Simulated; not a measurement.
# Bands by layer and vacuum level of bilayer T-CdCl2

Aim: the bands that angle-resolved photoemission would see on bilayer T-CdCl2, and the vacuum level.

Main program and level: unnamed code; DFT, PBEsol, plane-wave PAW, default files, scalar-relativistic, in the first sound run; inputs show where later runs differ.

This is a report of a sequence of runs, with most program output left out.

## Step 1: The structure

The cell holds 6 atoms: 4 Cl and 2 Cd. Its edges and angles: a = 3.850 Å, b = 3.850 Å, c = 23.730 Å, α = 90.0°, β = 90.0°, γ = 120.0°. It derives from CdCl2. How the cell was made: sheets cut from a layered crystal; 2 sheets. Regions: L1, 1 atom (1 Cl); L2, 1 atom (1 Cd); L3, 1 atom (1 Cl); rest, 3 atoms (2 Cl and 1 Cd). Vacuum lies along c.

## Step 2: Relaxing the atoms

Levels and vacuum steps follow bond lengths, so the atoms are relaxed first. A dispersion term is on, which sets the spacing of the sheets.

input.yaml

```yaml
crystal:
  lattice:
    - [3.85, 0.0, 0.0]
    - [-1.925, 3.334197805, 0.0]
    - [0.0, 0.0, 23.73]
  atoms:
    - { symbol: Cl, position: [0.0, 0.0, 0.683944374] }
    - { symbol: Cd, position: [0.333333333, 0.666666667, 0.622629583] }
    - { symbol: Cl, position: [0.666666667, 0.333333333, 0.561314791] }
    - { symbol: Cl, position: [0.333333333, 0.666666667, 0.438685209] }
    - { symbol: Cd, position: [0.666666667, 0.333333333, 0.377370417] }
    - { symbol: Cl, position: [0.0, 0.0, 0.316055626] }
kpoints:
  mp_grid: { grid: [6, 6, 1] }
scf:
  occupations: { method: fermi_dirac, width: 0.02 }
  n_extra_bands: 8
hamiltonian:
  xc: pbesol
  pseudopotentials: { kind: paw }
  dispersion: d3bj
output:
  forces: true
  write_potential: true
  volumetric_format: []
relax:
  f_tol: 0.03
  max_steps: 45
```

On the command line:

```
$ dft run input.yaml --threads 4 --pin off --max-ram 10240MiB --backend cpu --events-out ev --progress --plain --runs-dir out
```

It took 5.1 s on 4 threads of Arm Neoverse V1, shared host; peak memory 0.7 GiB.

The steps of the relaxation:

| step | energy less that of the first step (eV) | largest force component (eV/Å) |
| --- | --- | --- |
| 1 | 0.0000 | 0.2996 |
| 2 | -0.0177 | 0.2682 |
| 3 | -0.0325 | 0.0696 |
| 4 | -0.0368 | 0.0142 |

The run keeps the 12 symmetry operations that it works with, so distortions that break them were not tested.

The atoms that moved most (Å):

| atom | dx | dy | dz | length |
| --- | --- | --- | --- | --- |
| Cl1 | 0.000 | 0.000 | -0.197 | 0.197 |
| Cl6 | 0.000 | 0.000 | 0.197 | 0.197 |
| Cd5 | 0.000 | 0.000 | 0.149 | 0.149 |
| Cd2 | 0.000 | 0.000 | -0.149 | 0.149 |
| Cl3 | 0.000 | 0.000 | -0.083 | 0.083 |
| Cl4 | 0.000 | 0.000 | 0.083 | 0.083 |

The relaxed structure:

```cif
data_structure
_symmetry_space_group_name_H-M 'P 1'
_symmetry_Int_Tables_number 1
_cell_length_a 3.8500
_cell_length_b 3.8500
_cell_length_c 23.7300
_cell_angle_alpha 90.000
_cell_angle_beta 90.000
_cell_angle_gamma 120.000
_cell_volume 304.61
loop_
_atom_site_label
_atom_site_type_symbol
_atom_site_fract_x
_atom_site_fract_y
_atom_site_fract_z
_atom_site_occupancy
Cl1 Cl 0.00000 0.00000 0.67562 1
Cd2 Cd 0.33333 0.66667 0.61637 1
Cl3 Cl 0.66667 0.33333 0.55782 1
Cl4 Cl 0.33333 0.66667 0.44218 1
Cd5 Cd 0.66667 0.33333 0.38363 1
Cl6 Cl 0.00000 0.00000 0.32438 1
```

Numbers from this step:

```
free energy                                                         : -20618.8434 eV
Fermi energy                                                        : -0.2976 eV
symmetry operations                                                 : 12
gap on the k-mesh                                                   : 3.693 eV
ionisation potential, upper face                                    : 7.895 eV
upper vacuum level less the lowest empty level (Kohn–Sham affinity) : 4.202 eV
ionisation potential, lower face                                    : 7.895 eV
```

The relaxation ends 6.1 meV an atom lower, with a largest force component of 0.014 eV/Å.

## Step 3: Bands by layer

The main run: bands along the zone's path, each state's share in the top and middle regions, the DOS and the planar potential.

input.yaml

```yaml
crystal:
  lattice:
    - [3.8500000002, 0.0, 0.0]
    - [-1.9250000001, 3.3341978048, 0.0]
    - [0.0, 0.0, 23.73]
  atoms:
    - { symbol: Cl, position: [0.0, 0.0, 0.675623649] }
    - { symbol: Cd, position: [0.3333333333, 0.6666666667, 0.6163664424] }
    - { symbol: Cl, position: [0.6666666667, 0.3333333333, 0.5578218146] }
    - { symbol: Cl, position: [0.3333333333, 0.6666666667, 0.4421781854] }
    - { symbol: Cd, position: [0.6666666667, 0.3333333333, 0.3836335576] }
    - { symbol: Cl, position: [0.0, 0.0, 0.324376351] }
kpoints:
  mp_grid: { grid: [12, 12, 1] }
scf:
  occupations: { method: fermi_dirac, width: 0.02 }
  n_extra_bands: 10
hamiltonian:
  xc: pbesol
  pseudopotentials: { kind: paw }
output:
  forces: true
  write_potential: true
  volumetric_format: []
  efg: { contact_densities: true }
  dos:
    projected: true
    de: 0.05
    e_range: [-30, 12]
    method: { smearing: { sigma: 0.12, scheme: gaussian } }
  eigenstates:
    kpoints:
      - [0.33333333, 0.33333333, 0.0]
      - [0.31666667, 0.31666667, 0.0]
      - [0.3, 0.3, 0.0]
      - [0.28333333, 0.28333333, 0.0]
      - [0.26666667, 0.26666667, 0.0]
      - [0.25, 0.25, 0.0]
      # [... 40 more points ...]
      - [0.36666667, 0.26666667, 0.0]
      - [0.35, 0.3, 0.0]
    e_range: [-8.0, 6.0]
    unfold:
      supercell_matrix: [[1, 0, 0], [0, 1, 0], [0, 0, 1]]
      layers:
        axis: 3
        edges: [0.155814, 0.412906, 0.413006, 0.586994, 0.587094, 0.844186]
```

Wall time 14 s (4 threads); peak memory 0.86 GiB; 52 s of CPU time.

Numbers from this step:

```
free energy                                    : -20617.8407 eV
Fermi energy                                   : -0.2840 eV
gap on the k-mesh                              : 3.691 eV
zero of energy                                 : valence-band maximum
share of occupied states in no projected shell : 0.0072 of the occupied states in the window
ionisation potential, upper face               : 7.893 eV
ionisation potential, lower face               : 7.893 eV
```

A(k,E), total over k along the path and E. Zero: valence-band maximum.

Ten even steps from '0' (0.0 eV⁻¹) to '9' (7.0 eV⁻¹), each cell a mean:
```
233444430000000001322211223433
000000013221011233212233220000
000000000121112200000000000000
000000000002220000000000000000
000000000000000000000000000000
000000000000000000000000000000
000000000000000000000000000000
000000000000000000000000000000
000000000000000000000000000000
000000000000000000000000000000
233333334578987666666666544332
776667789888988764444444455567
001245446998789998643222221100
234433575210000244466766654332
876666420000000001331111124678
444321001222222210023432234444
011223443222222234433333332110
444321000000000000012233334444
000000000000000000000000000000
000000000000000000000000000000
000000000000000000000000000000
222211111111111111112345543222
```
Columns: k along the path (Å⁻¹) from 0 to 2.57; rows upwards: E (eV) from -5.82 to 5.37.

A(k,E), top over k along the path and E. Zero: valence-band maximum.

Ten even steps from '0' (0.01 eV⁻¹) to '9' (2.00 eV⁻¹), each cell a mean:
```
344555531000000002333222234543
000000024321112343222333321000
000000000222222200000000000000
000000000002221000000000000000
000000000000000000000000000000
000000000000000000000000000000
000000000000000000000000000000
000000000000000000000000000000
000000000000000000000000000000
000000000000000000000000000000
233333334579997666666666554432
777777899988888865444444556677
001245546997779999743322221100
234443685200000144566776664432
987666410000000001332111124689
444321001233333210023433334544
011234444322222244443344432110
444321000000000000012233344444
000000000000000000000000000000
000000000000000000000000000000
000000000000000000000000000000
333332111111111111223578875433
```
Columns: k along the path (Å⁻¹) from 0 to 2.57; rows upwards: E (eV) from -5.82 to 5.37.

A(k,E), middle over k along the path and E. Zero: valence-band maximum.

Ten even steps from '0' (0.01 eV⁻¹) to '9' (3.14 eV⁻¹), each cell a mean:
```
222333320000000001221111112322
000000012110001122111222210000
000000000111111100000000000000
000000000001110000000000000000
000000000000000000000000000000
000000000000000000000000000000
000000000000000000000000000000
000000000000000000000000000000
000000000000000000000000000000
000000000000000000000000000000
222333334567776666555555544322
665555677778987653333333344456
000234435898789977633222221000
234332465210000244456666554322
765556520000000002331111124567
333321001111111110023322223444
001123333222222233332233321100
433221000000000000012233333334
000000000000000000000000000000
000000000000000000000000000000
000000000000000000000000000000
000000000000000000000000000000
```
Columns: k along the path (Å⁻¹) from 0 to 2.57; rows upwards: E (eV) from -5.82 to 5.37.

Peaks of A(k,E) at the labelled points: for each region the eleven nearest the zero at most, each over 6 % of that point's highest, and the highest may be left out; weight and spread sum the levels within three half widths or 0.3 eV, so near peaks share levels. Peaks of the spectral function, the first 40 of 74 rows:

| point | weight on | E (eV) | A (1/eV) | weight near the peak | rms spread of levels (eV) |
| --- | --- | --- | --- | --- | --- |
| K | total | -3.48 | 8.035 | 2 | 0 |
| K | total | -2.26 | 10.93 | 4 | 0.088 |
| K | total | -1.8 | 8.584 | 3 | 0.144 |
| K | total | -0.32 | 10.52 | 4 | 0.082 |
| K | total | 5.4 | 7.853 | 2 | 0 |
| K | top | -3.48 | 2.37 | 0.589 | 0 |
| K | top | -2.26 | 3.563 | 1.214 | 0.082 |
| K | top | -1.8 | 2.638 | 0.892 | 0.141 |
| K | top | -0.34 | 3.016 | 1.221 | 0.086 |
| K | top | 5.4 | 2.684 | 0.683 | 0 |
| K | middle | -3.48 | 3.29 | 0.821 | 0 |
| K | middle | -2.28 | 3.844 | 1.571 | 0.097 |
| K | middle | -2.12 | 2.703 | 1.571 | 0.097 |
| K | middle | -1.8 | 3.305 | 1.216 | 0.147 |
| K | middle | -0.32 | 4.481 | 1.556 | 0.074 |
| K | middle | 5.4 | 2.482 | 0.632 | 0 |
| Γ | total | -2.9 | 4.219 | 1 | 0 |
| Γ | total | -2.54 | 4.241 | 1 | 0 |
| Γ | total | -1.02 | 5.364 | 3 | 0.115 |
| Γ | total | -0.76 | 11.62 | 5 | 0.13 |
| Γ | total | -0.68 | 11.59 | 4 | 0.056 |
| Γ | total | -0.34 | 6.336 | 5 | 0.107 |
| Γ | total | -0.1 | 13.46 | 5 | 0.107 |
| Γ | total | 3.68 | 4.03 | 1 | 0 |
| Γ | total | 4.34 | 4.039 | 1 | 0 |
| Γ | top | -2.9 | 1.241 | 0.291 | 0 |
| Γ | top | -2.54 | 1.524 | 0.364 | 0 |
| Γ | top | -1.02 | 1.672 | 0.761 | 0.121 |
| Γ | top | -0.68 | 3.059 | 0.984 | 0.056 |
| Γ | top | -0.34 | 1.858 | 1.541 | 0.103 |
| Γ | top | -0.12 | 4.227 | 1.541 | 0.103 |
| Γ | top | 3.68 | 1.312 | 0.325 | 0 |
| Γ | top | 4.34 | 1.416 | 0.351 | 0 |
| Γ | middle | -2.9 | 1.734 | 0.418 | 0 |
| Γ | middle | -2.54 | 1.191 | 0.272 | 0 |
| Γ | middle | -1.02 | 2.017 | 1.476 | 0.101 |
| Γ | middle | -0.76 | 6.048 | 2.36 | 0.114 |
| Γ | middle | -0.34 | 2.616 | 1.917 | 0.113 |
| Γ | middle | -0.08 | 5.131 | 1.917 | 0.113 |
| Γ | middle | 3.68 | 1.402 | 0.349 | 0 |

The DOS has structure finer than the step of the table below, so its rows give means over 1 eV, whole bins alone (the curve runs from -15.6 to 8.61 eV). Peaks (eV: height): total -13.1: 20.8, -6.0: 38.7, -0.1: 13.9, 5.1: 6.37; Cl 3p -6.4: 1.87, -1.5: 8.00, -0.1: 13.0, 5.1: 1.87; Cd 4d -6.0: 37.3; Cl 3s -13.1: 20.0; Cd 5s -13.5: 0.528, -3.4: 1.69, 5.1: 3.81.

* holds the states left over by the projection beside any projected weight of its own. DOS against E, zero at the valence-band maximum; means over each step; values in states/eV/cell:

| E (eV) | total | Cl 3p | Cd 4d | Cl 3s | Cd 5s | Cd 5p* |
| --- | --- | --- | --- | --- | --- | --- |
| -15 | 0 | 0 | 0 | 0 | 0 | 0 |
| -14 | 0.859 | 0.00583 | 0.00217 | 0.725 | 0.125 | 1.7e-4 |
| -13 | 7.14 | 0.0330 | 0.152 | 6.78 | 0.165 | 0.00190 |
| -12 | 0 | 0 | 0 | 0 | 0 | 0 |
| -11 | 0 | 0 | 0 | 0 | 0 | 0 |
| -10 | 0 | 0 | 0 | 0 | 0 | 0 |
| -9 | 0 | 0 | 0 | 0 | 0 | 0 |
| -8 | 0 | 0 | 0 | 0 | 0 | 0 |
| -7 | 0.942 | 0.0745 | 0.863 | 0.00228 | 4.9e-4 | 0.00167 |
| -6 | 19.1 | 0.805 | 18.1 | 0.145 | 0.0285 | 0.0208 |
| -5 | 9.8e-5 | 0 | 9.3e-5 | 0 | 0 | 0 |
| -4 | 0.523 | 0.347 | 0.0240 | 0.00626 | 0.143 | 0.00243 |
| -3 | 4.59 | 3.38 | 0.164 | 0.142 | 0.855 | 0.0581 |
| -2 | 5.42 | 5.08 | 0.137 | 0.0187 | 0.0206 | 0.159 |
| -1 | 6.57 | 6.27 | 0.159 | 0.0132 | 0.0127 | 0.115 |
| 0 | 6.89 | 6.43 | 0.419 | 0.00381 | 0.00333 | 0.0328 |
| 1 | 0 | 0 | 0 | 0 | 0 | 0 |
| 2 | 0 | 0 | 0 | 0 | 0 | 0 |
| 3 | 4.0e-4 | 8.0e-5 | 0 | 5.6e-5 | 2.6e-4 | 5.9e-6 |
| 4 | 0.315 | 0.0792 | 3.9e-4 | 0.0338 | 0.195 | 0.00643 |
| 5 | 3.63 | 1.06 | 0.00252 | 0.109 | 2.18 | 0.278 |
| 6 | 0.254 | 0.0175 | 5.1e-5 | 6.7e-4 | 0.0331 | 0.203 |
| 7 | 2.34 | 0.0393 | 3.8e-4 | 0.00601 | 0.0354 | 2.26 |
| 8 | 3.50 | 0.0583 | 6.9e-4 | 0.00376 | 0.0252 | 3.41 |

This run's widths, added to any smearing of the DOS itself: Gaussian 0.6 eV, Lorentzian 0.2 eV plus 0.03 an eV of depth. Intensity against binding energy, zero at the valence-band maximum; values in % of the maximum within 13 eV:

| binding energy (eV) | 21.2 eV | 60 eV | 150 eV | 1486.7 eV | 5414.7 eV |
| --- | --- | --- | --- | --- | --- |
| -1.0 | 3.59 | 0.538 | 3.59 | 0.548 | 0.529 |
| -0.5 | 15.3 | 1.88 | 15.0 | 1.93 | 1.75 |
| 0.0 | 74.8 | 8.75 | 73.6 | 8.80 | 7.76 |
| 0.5 | 95.1 | 10.9 | 95.8 | 10.5 | 9.18 |
| 1.0 | 74.6 | 7.67 | 74.9 | 7.47 | 6.57 |
| 1.5 | 73.8 | 7.35 | 73.3 | 7.37 | 6.60 |
| 2.0 | 56.9 | 5.97 | 56.2 | 6.16 | 5.76 |
| 2.5 | 43.6 | 4.99 | 43.6 | 5.42 | 5.95 |
| 3.0 | 36.3 | 4.75 | 37.4 | 5.71 | 8.28 |
| 3.5 | 24.9 | 3.91 | 25.6 | 4.81 | 7.39 |
| 4.0 | 7.92 | 2.51 | 8.10 | 2.76 | 3.44 |
| 4.5 | 4.12 | 3.31 | 4.26 | 3.38 | 3.57 |
| 5.0 | 5.88 | 7.49 | 6.05 | 7.53 | 7.64 |
| 5.5 | 20.8 | 31.8 | 21.1 | 31.8 | 31.9 |
| 6.0 | 60.8 | 93.9 | 61.3 | 93.9 | 94.0 |
| 6.5 | 47.0 | 69.8 | 47.3 | 69.8 | 69.8 |
| 7.0 | 12.3 | 17.7 | 12.5 | 17.7 | 17.7 |
| 7.5 | 3.68 | 5.13 | 3.92 | 5.17 | 5.28 |
| 8.0 | 1.86 | 2.49 | 2.15 | 2.55 | 2.69 |
| 8.5 | 1.17 | 1.51 | 1.52 | 1.58 | 1.75 |
| 9.0 | 0.822 | 1.04 | 1.26 | 1.13 | 1.34 |
| 9.5 | 0.617 | 0.777 | 1.19 | 0.890 | 1.16 |
| 10.0 | 0.485 | 0.627 | 1.25 | 0.778 | 1.14 |
| 10.5 | 0.393 | 0.550 | 1.49 | 0.763 | 1.28 |
| 11.0 | 0.327 | 0.539 | 2.00 | 0.863 | 1.65 |
| 11.5 | - | 0.630 | 3.20 | 1.19 | 2.55 |
| 12.0 | - | 1.01 | 6.68 | 2.22 | 5.17 |
| 12.5 | - | 2.73 | 21.0 | 6.53 | 15.9 |
| 13.0 | - | 6.43 | 51.9 | 16.3 | 40.3 |
| 13.5 | - | 4.93 | 40.9 | 13.6 | 34.3 |
| 14.0 | - | 1.77 | 14.5 | 5.00 | 12.7 |
| 14.5 | - | 0.698 | 5.18 | 1.80 | 4.42 |
| 15.0 | - | 0.389 | 2.57 | 0.909 | 2.15 |
| 15.5 | - | 0.264 | 1.57 | 0.570 | 1.30 |

Maxima picked by a test of local sharpness, so broad peaks and shoulders can be missing; peaks within 0.45 eV of a curve's cut are left out. Valence peaks, by row:

| photon energy (eV) | binding energy (eV) | height (% of the maximum within 13 eV) | main shell | its share (%) |
| --- | --- | --- | --- | --- |
| 21.2 | 6.167 | 65.49 | Cd 4d | 86.55 |
| 21.2 | 1.317 | 75.03 | Cl 3p | 98.98 |
| 21.2 | 0.3171 | 100 | Cl 3p | 98.07 |
| 60 | 13.12 | 6.755 | Cl 3s | 86.49 |
| 60 | 6.167 | 100 | Cd 4d | 99.13 |
| 60 | 0.3171 | 11.66 | Cl 3p | 71.45 |
| 150 | 13.17 | 55.02 | Cl 3s | 98.1 |
| 150 | 6.167 | 65.94 | Cd 4d | 84.76 |
| 150 | 1.317 | 74.73 | Cl 3p | 98.71 |
| 150 | 0.3671 | 100 | Cl 3p | 98.03 |
| 1487 | 13.17 | 17.53 | Cl 3s | 94.08 |
| 1487 | 6.167 | 100 | Cd 4d | 98.8 |
| 1487 | 0.3171 | 11.37 | Cl 3p | 70.37 |
| 5415 | 13.17 | 43.68 | Cl 3s | 96.34 |
| 5415 | 6.167 | 100 | Cd 4d | 98.13 |
| 5415 | 3.217 | 8.789 | Cd 5s | 41.99 |
| 5415 | 0.3171 | 9.974 | Cl 3p | 65.01 |

From the valence-band maximum. The planar mean, electrostatic potential by z:

| z (Å) | planar mean, electrostatic potential (eV) |
| --- | --- |
| 0.0 | 7.89 |
| 0.5 | 7.89 |
| 1.0 | 7.89 |
| 1.5 | 7.89 |
| 2.0 | 7.89 |
| 2.5 | 7.89 |
| 3.0 | 7.89 |
| 3.5 | 7.89 |
| 4.0 | 7.89 |
| 4.5 | 7.89 |
| 5.0 | 7.89 |
| 5.5 | 7.87 |
| 6.0 | 7.77 |
| 6.5 | 7.25 |
| 7.0 | 4.24 |
| 7.5 | -1.68 |
| 8.0 | -2.57 |
| 8.5 | -1.48 |
| 9.0 | -2.83 |
| 9.5 | -2.05 |
| 10.0 | -2.17 |
| 10.5 | -2.84 |
| 11.0 | 1.64 |
| 11.5 | 6.51 |
| 12.0 | 7.09 |
| 12.5 | 4.59 |
| 13.0 | -1.45 |
| 13.5 | -2.83 |
| 14.0 | -1.66 |
| 14.5 | -2.82 |
| 15.0 | -2.05 |
| 15.5 | -1.86 |
| 16.0 | -2.85 |
| 16.5 | 1.20 |
| 17.0 | 6.46 |
| 17.5 | 7.64 |
| 18.0 | 7.84 |
| 18.5 | 7.88 |
| 19.0 | 7.89 |
| 19.5 | 7.89 |
| 20.0 | 7.89 |
| 20.5 | 7.89 |
| 21.0 | 7.89 |
| 21.5 | 7.89 |
| 22.0 | 7.89 |
| 22.5 | 7.89 |
| 23.0 | 7.89 |
| 23.5 | 7.89 |

Shapes are the site's partial DOS without matrix elements, which overweights lines from ligand s bands. The intensity by emission energy less the core level's binding energy, zero at the valence-band maximum; read off at these points; values in % of the unpolarised maximum:

| emission energy less the core level's binding energy (eV) | Cl K-beta | Cl K-beta, E along x | Cl K-beta, E along y | Cl K-beta, E along z | Cl L2,3 |
| --- | --- | --- | --- | --- | --- |
| -15.50 | 0.226 | 0.217 | 0.217 | 0.246 | 1.90 |
| -15.00 | 0.256 | 0.238 | 0.238 | 0.291 | 3.20 |
| -14.50 | 0.305 | 0.269 | 0.269 | 0.378 | 6.67 |
| -14.00 | 0.406 | 0.320 | 0.320 | 0.577 | 21.1 |
| -13.50 | 0.561 | 0.393 | 0.393 | 0.898 | 71.4 |
| -13.00 | 0.588 | 0.418 | 0.418 | 0.927 | 90.4 |
| -12.50 | 0.484 | 0.403 | 0.403 | 0.648 | 26.9 |
| -12.00 | 0.447 | 0.417 | 0.417 | 0.508 | 7.66 |
| -11.50 | 0.465 | 0.455 | 0.455 | 0.485 | 3.56 |
| -11.00 | 0.508 | 0.508 | 0.508 | 0.507 | 2.07 |
| -10.50 | 0.570 | 0.577 | 0.577 | 0.555 | 1.36 |
| -10.00 | 0.652 | 0.667 | 0.667 | 0.623 | 0.965 |
| -9.50 | 0.762 | 0.785 | 0.785 | 0.717 | 0.723 |
| -9.00 | 0.914 | 0.949 | 0.949 | 0.845 | 0.566 |
| -8.50 | 1.14 | 1.19 | 1.19 | 1.03 | 0.460 |
| -8.00 | 1.51 | 1.60 | 1.60 | 1.33 | 0.392 |
| -7.50 | 2.27 | 2.46 | 2.46 | 1.89 | 0.362 |
| -7.00 | 4.35 | 4.86 | 4.86 | 3.31 | 0.448 |
| -6.50 | 8.73 | 9.68 | 9.68 | 6.84 | 1.41 |
| -6.00 | 9.11 | 9.47 | 9.47 | 8.40 | 2.63 |
| -5.50 | 5.84 | 5.97 | 5.97 | 5.58 | 0.809 |
| -5.00 | 5.24 | 5.49 | 5.49 | 4.74 | 0.277 |
| -4.50 | 7.26 | 7.80 | 7.80 | 6.18 | 0.217 |
| -4.00 | 14.4 | 16.0 | 16.0 | 11.1 | 0.309 |
| -3.50 | 31.1 | 34.2 | 34.2 | 24.9 | 1.36 |
| -3.00 | 44.6 | 44.7 | 44.7 | 44.5 | 2.50 |
| -2.50 | 55.1 | 56.6 | 56.6 | 52.1 | 1.09 |
| -2.00 | 69.5 | 74.6 | 74.6 | 59.2 | 0.445 |
| -1.50 | 84.3 | 89.2 | 89.2 | 74.6 | 0.392 |
| -1.00 | 88.2 | 87.5 | 87.5 | 89.6 | 0.295 |
| -0.50 | 98.8 | 89.8 | 89.8 | 117 | 0.215 |
| -0.39 | 100.0 | 90.1 | 90.1 | 120 | 0.203 |
| 0.00 | 79.3 | 70.6 | 70.6 | 96.8 | 0.128 |
| 0.50 | 30.2 | 26.8 | 26.8 | 37.0 | 0.0667 |
| 1.00 | 12.0 | 10.9 | 10.9 | 14.1 | 0.0567 |

The broadened DOS, unweighted empty DOS by E, zero at the valence-band maximum; read off at these points:

E (eV), broadened DOS, unweighted empty DOS (states/eV/cell) and a bar:
```
      2.5       0.00 
      3.0       0.00 
      3.5       0.06 
      4.0       0.30 ##
      4.5       1.55 ###########
      5.0       4.21 ##############################
      5.5       1.82 #############
      6.0       0.28 ##
      6.5       0.96 #######
      7.0       2.37 #################
      7.5       3.22 #######################
      8.0       3.50 #########################
```

Recipe: projected DOS times atomic cross section and asymmetry factor (unpolarised light, 54.7° from the beam), occupied states only, Fermi edge at 77 K, a Lorentzian width of 0.2 eV growing by 0.03 eV per eV of binding energy, and a resolution of 0.6 eV. Each atom is damped by exp[−depth/(λ cos θ)], θ = 75° from the normal, λ from the universal curve. Curves are cut 10 eV under the photon energy, above any shell that the free atom's threshold puts out of reach, or at the lower edge of the window: 11.2 eV at 21.2 eV, 15.6 eV at 60 eV, 15.6 eV at 150 eV, 15.6 eV at 1486.7 eV and 15.6 eV at 5414.7 eV. A star in tables and legends marks shells that hold the states left over by the projection (0.7 % of the filled ones), a stand-in for orbitals that the files don't project on. Matrix elements of the solid and inelastic losses aren't modelled, nor non-dipole terms, which matter above 3 keV.

(Part 1 of 2 ends here.)

[Logs are printed without paths, hosts, clocks, repeated set-up lines and the standing remarks that a program may print on its own settings, such as how far it seeks lower states.]

[Hosts, paths, dates, database ids (printed as entryN), source tags and the programs' standing remarks are cut or masked in the printed files.]

[Maps of the electrostatic potential energy from the program leave out the sawtooth potential of an applied field or a dipole correction, so their vacuum need not be flat; work functions include it.]
